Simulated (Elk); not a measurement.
# Cost against accuracy in the optics of BaO, part 2 of 2

Settings are changed, step by step, from a base run on BaO. The cell comes from an older database entry, whose edges can differ from later determinations, mostly by under a per cent.

Elk 11.2.3 (patched build); DFT, LDA, all-electron APW+lo, Dirac cores, scalar-relativistic bands, independent-particle optical response without local fields.

So far. Step 9 (Functional TB-mBJ): ε∞ goes from 4.46 to 3.63 and the main peak goes from 7.85 to 8.18 eV, at 3.8 times the base run's time with the bands' step included (this step alone took 1.7 s, against 1.4 s).

The database entry behind the starting cell differs from later determinations by our own check (about 0.7 % short), so it need not match the best structure at ambient conditions.

## (11) Bootstrap kernel, TB-mBJ (continued)

The runs together. The Im ε by photon energy; read off at these points:

| photon energy (eV) | RPA with local fields, TB-mBJ | bootstrap kernel, TB-mBJ |
| --- | --- | --- |
| 0.50 | 0.00493 | 0.00771 |
| 1.00 | 0.0103 | 0.0162 |
| 1.50 | 0.0166 | 0.0264 |
| 2.00 | 0.0249 | 0.0404 |
| 2.50 | 0.0382 | 0.0633 |
| 3.00 | 0.0707 | 0.123 |
| 3.50 | 0.257 | 0.473 |
| 4.00 | 0.504 | 0.933 |
| 4.50 | 0.495 | 0.937 |
| 5.00 | 0.563 | 1.09 |
| 5.50 | 0.884 | 1.76 |
| 6.00 | 1.13 | 2.63 |
| 6.50 | 1.66 | 4.07 |
| 7.00 | 3.39 | 8.35 |
| 7.50 | 5.26 | 7.06 |
| 8.00 | 5.33 | 5.96 |
| 8.20 | 6.54 | 5.33 |
| 8.50 | 4.81 | 3.47 |
| 9.00 | 3.72 | 3.08 |
| 9.50 | 2.92 | 2.06 |
| 10.00 | 2.17 | 1.62 |
| 10.50 | 1.45 | 1.18 |
| 11.00 | 1.40 | 1.24 |
| 11.50 | 1.21 | 1.06 |
| 12.00 | 0.933 | 0.825 |
| 12.50 | 0.852 | 0.773 |
| 13.00 | 0.630 | 0.531 |
| 13.50 | 0.285 | 0.278 |
| 14.00 | 0.357 | 0.382 |
| 14.50 | 0.794 | 0.923 |
| 15.00 | 1.04 | 1.17 |
| 15.50 | 1.12 | 1.22 |

Against “RPA with local fields, TB-mBJ”: ε∞ goes from 3.27 to 3.83, the main peak, at 8.20 eV before, now lies at 7.05 eV and the centre of weight of the strongest loss peak goes from 11.9 to 11.6 eV, at about the same cost with the bands' step included (this step alone took 3.1 min, against 3 min).

## (12) Ground state with TB-mBJ and spin-orbit coupling

This step: DFT, mBJ, all-electron APW+lo, Dirac cores, scalar-relativistic bands with second-variational spin-orbit coupling, ground state (Elk 11.2.3 (patched build)).

Input file elk.in:

```
tasks
  1
  120

xctype
  100 208 12

metagga
  .true.

nempty
  12

lorbcnd
  .true.

rgkmax
  7.0

spinorb
  .true.

cmagz
  .true.

swidth
  0.0018375

maxscl
  100

epsengy
  1e-05

sppath
  './'

avec
  0.000000000000 5.196746842721 5.196746842721
  5.196746842721 0.000000000000 5.196746842721
  5.196746842721 5.196746842721 0.000000000000

atoms
  2
  'Ba.in'
  1
  0.000000000000 0.000000000000 0.000000000000   0.000 0.000 0.000
  'O.in'
  1
  0.500000000000 0.500000000000 0.500000000000   0.000 0.000 0.000

ngridk
  10 10 10
```

Run with:

```bash
> OMP_NUM_THREADS=4 elk
```

Elapsed: 2.7 min, on 4 threads of Arm Neoverse V1, shared host; peak memory 0.5 GiB.

This step gave:

```
Fermi energy           : 8.110 eV
gap on the k-mesh      : 3.007 eV
direct gap on the mesh : 3.007 eV
total moment           : 3.45e-23 μB
```

With TB-mBJ and spin-orbit coupling the gap on the mesh is 3.01 eV, against 1.81 eV in the first ground state.

## (13) Spin-orbit coupling, TB-mBJ

Spin-orbit coupling splits p, d and f bands, most on heavy atoms, and doubles the states to solve for.

This step: DFT, mBJ, all-electron APW+lo, Dirac cores, scalar-relativistic bands with second-variational spin-orbit coupling, independent-particle optical response without local fields (Elk 11.2.3 (patched build)).

Changes to elk.in since step 12:

```diff
@@ -1,4 +1,6 @@
 tasks
-  1
-  120
+  121
+
+optcomp
+  1 1
 
@@ -26,9 +28,7 @@
 swidth
-  0.0018375
+  0.0055124
 
-maxscl
-  100
-
-epsengy
-  1e-05
+wplot
+  400 100 0
+  0.0 0.58799
```

Run with:

```bash
> OMP_NUM_THREADS=4 elk
```

Elapsed: 5.2 s, on 4 threads; peak memory 0.05 GiB; 20 s of CPU time.

This step gave:

```
electronic dielectric constant ε∞, mean over x, y and z (by symmetry where fewer were run) : 3.638
main peak of Im epsilon, first axis                                                        : 8.195 eV
centre of weight of the strongest loss peak in the window                                  : 11.15 eV
```

TB-mBJ gaps from this build of Elk lie 0.1 to 0.25 eV off published all-electron values in test cases.

The runs together. Im ε against photon energy; read off at these points:

| photon energy (eV) | functional TB-mBJ | spin-orbit coupling, TB-mBJ |
| --- | --- | --- |
| 0.00 | 0 | 0 |
| 0.50 | 0.00551 | 0.00555 |
| 1.00 | 0.0115 | 0.0116 |
| 1.50 | 0.0185 | 0.0187 |
| 2.00 | 0.0279 | 0.0281 |
| 2.50 | 0.0426 | 0.0431 |
| 3.00 | 0.0789 | 0.0817 |
| 3.50 | 0.288 | 0.290 |
| 4.00 | 0.565 | 0.558 |
| 4.50 | 0.566 | 0.585 |
| 5.00 | 0.634 | 0.645 |
| 5.50 | 0.987 | 0.981 |
| 6.00 | 1.29 | 1.32 |
| 6.50 | 1.84 | 1.87 |
| 7.00 | 3.74 | 3.79 |
| 7.50 | 5.66 | 5.53 |
| 8.00 | 5.84 | 5.92 |
| 8.20 | 7.02 | 6.98 |
| 8.50 | 5.05 | 5.04 |
| 9.00 | 4.09 | 4.15 |
| 9.50 | 3.05 | 3.06 |
| 10.00 | 2.23 | 2.18 |
| 10.50 | 1.51 | 1.54 |
| 11.00 | 1.54 | 1.53 |
| 11.50 | 1.29 | 1.28 |
| 12.00 | 0.887 | 0.881 |
| 12.50 | 0.685 | 0.695 |
| 13.00 | 0.420 | 0.443 |
| 13.50 | 0.314 | 0.395 |
| 14.00 | 0.469 | 1.00 |
| 14.50 | 1.48 | 1.89 |
| 15.00 | 2.27 | 2.14 |
| 15.50 | 2.60 | 2.31 |

Against “functional TB-mBJ”: ε∞ goes from 3.63 to 3.64, the main peak hardly moves (8.182 to 8.195 eV) and the centre of weight of the strongest loss peak goes from 11.2 to 11.1 eV, at 4.8 times that run's time with the bands' step included (this step alone took 5.2 s, against 1.7 s).

## (14) The ladder

Times include the step that made the bands; memory is that of the last step alone.

Times are for 4 threads of Arm Neoverse V1, shared host. The runs compared:

| no. | run | electronic dielectric constant ε∞, mean over x, y and z (by symmetry where fewer were run) | main peak of Im epsilon, first axis (eV) | time | memory (GiB) |
| --- | --- | --- | --- | --- | --- |
| 1 | independent particles | 4.464 | 7.853 | 9.1 s | 0.04 |
| 2 | RPA with local fields | 4.062 | 7.854 | 1.9 min | 0.06 |
| 3 | bootstrap kernel | 4.682 | 7.444 | 1.9 min | 0.06 |
| 4 | functional PBE | 4.291 | 7.896 | 13 s | 0.04 |
| 5 | functional TB-mBJ | 3.627 | 8.182 | 34 s | 0.05 |
| 6 | RPA with local fields, TB-mBJ | 3.269 | 8.198 | 3.6 min | 0.11 |
| 7 | bootstrap kernel, TB-mBJ | 3.827 | 7.055 | 3.6 min | 0.11 |
| 8 | spin-orbit coupling, TB-mBJ | 3.638 | 8.195 | 2.8 min | 0.05 |

## (15) Summary of results

```yaml
electronic_dielectric_constant_eps_infinity_mean_over_x_y_and_z_by_symmetry_where_fewer_were_run_independent_particles: 4.46
main_peak_of_im_epsilon_first_axis: 7.85 eV
```

In words: ε∞ moves most in “RPA with local fields, TB-mBJ” (-27 %), “functional TB-mBJ” (-19 %) and “bootstrap kernel, TB-mBJ, local fields included” (-14 %). It changes by under 1 % in “spin-orbit coupling, TB-mBJ, against functional TB-mBJ”. On the mesh the gap is 1.81 eV and the least direct gap 1.81 eV. With PBE the gap on the mesh is 1.99 eV, against 1.81 eV in the first ground state. With TB-mBJ the gap on the mesh is 3.05 eV, against 1.81 eV in the first ground state. With TB-mBJ and spin-orbit coupling the gap on the mesh is 3.01 eV, against 1.81 eV in the first ground state. Across the runs of step 14 the electronic dielectric constant ε∞, mean over x, y and z (by symmetry where fewer were run) runs from 3.27 (RPA with local fields, TB-mBJ) to 4.68 (bootstrap kernel), while the wall time spans a factor of 24. In the base spectrum excitons and phonon-assisted transitions are missing, and so are local fields; LDA gaps are as a rule too small, which pulls the onset down and ε∞ up. Long-range and bootstrap kernels model the attraction of electron and hole only roughly. Spin-orbit coupling is left out of the base run although heavy atoms are present. The sum runs over mesh points, so small or evenly spaced maxima can still be ripples of the mesh.

[Machine, clock and banner lines and Python warnings are left out of the logs.]

[Logs are printed without paths, hosts, clocks, repeated set-up lines and the standing remarks that a program may print on its own settings, such as how far it seeks lower states.]

[Hosts, paths, dates, database ids (printed as entryN), source tags and the programs' standing remarks are cut or masked in the printed files.]
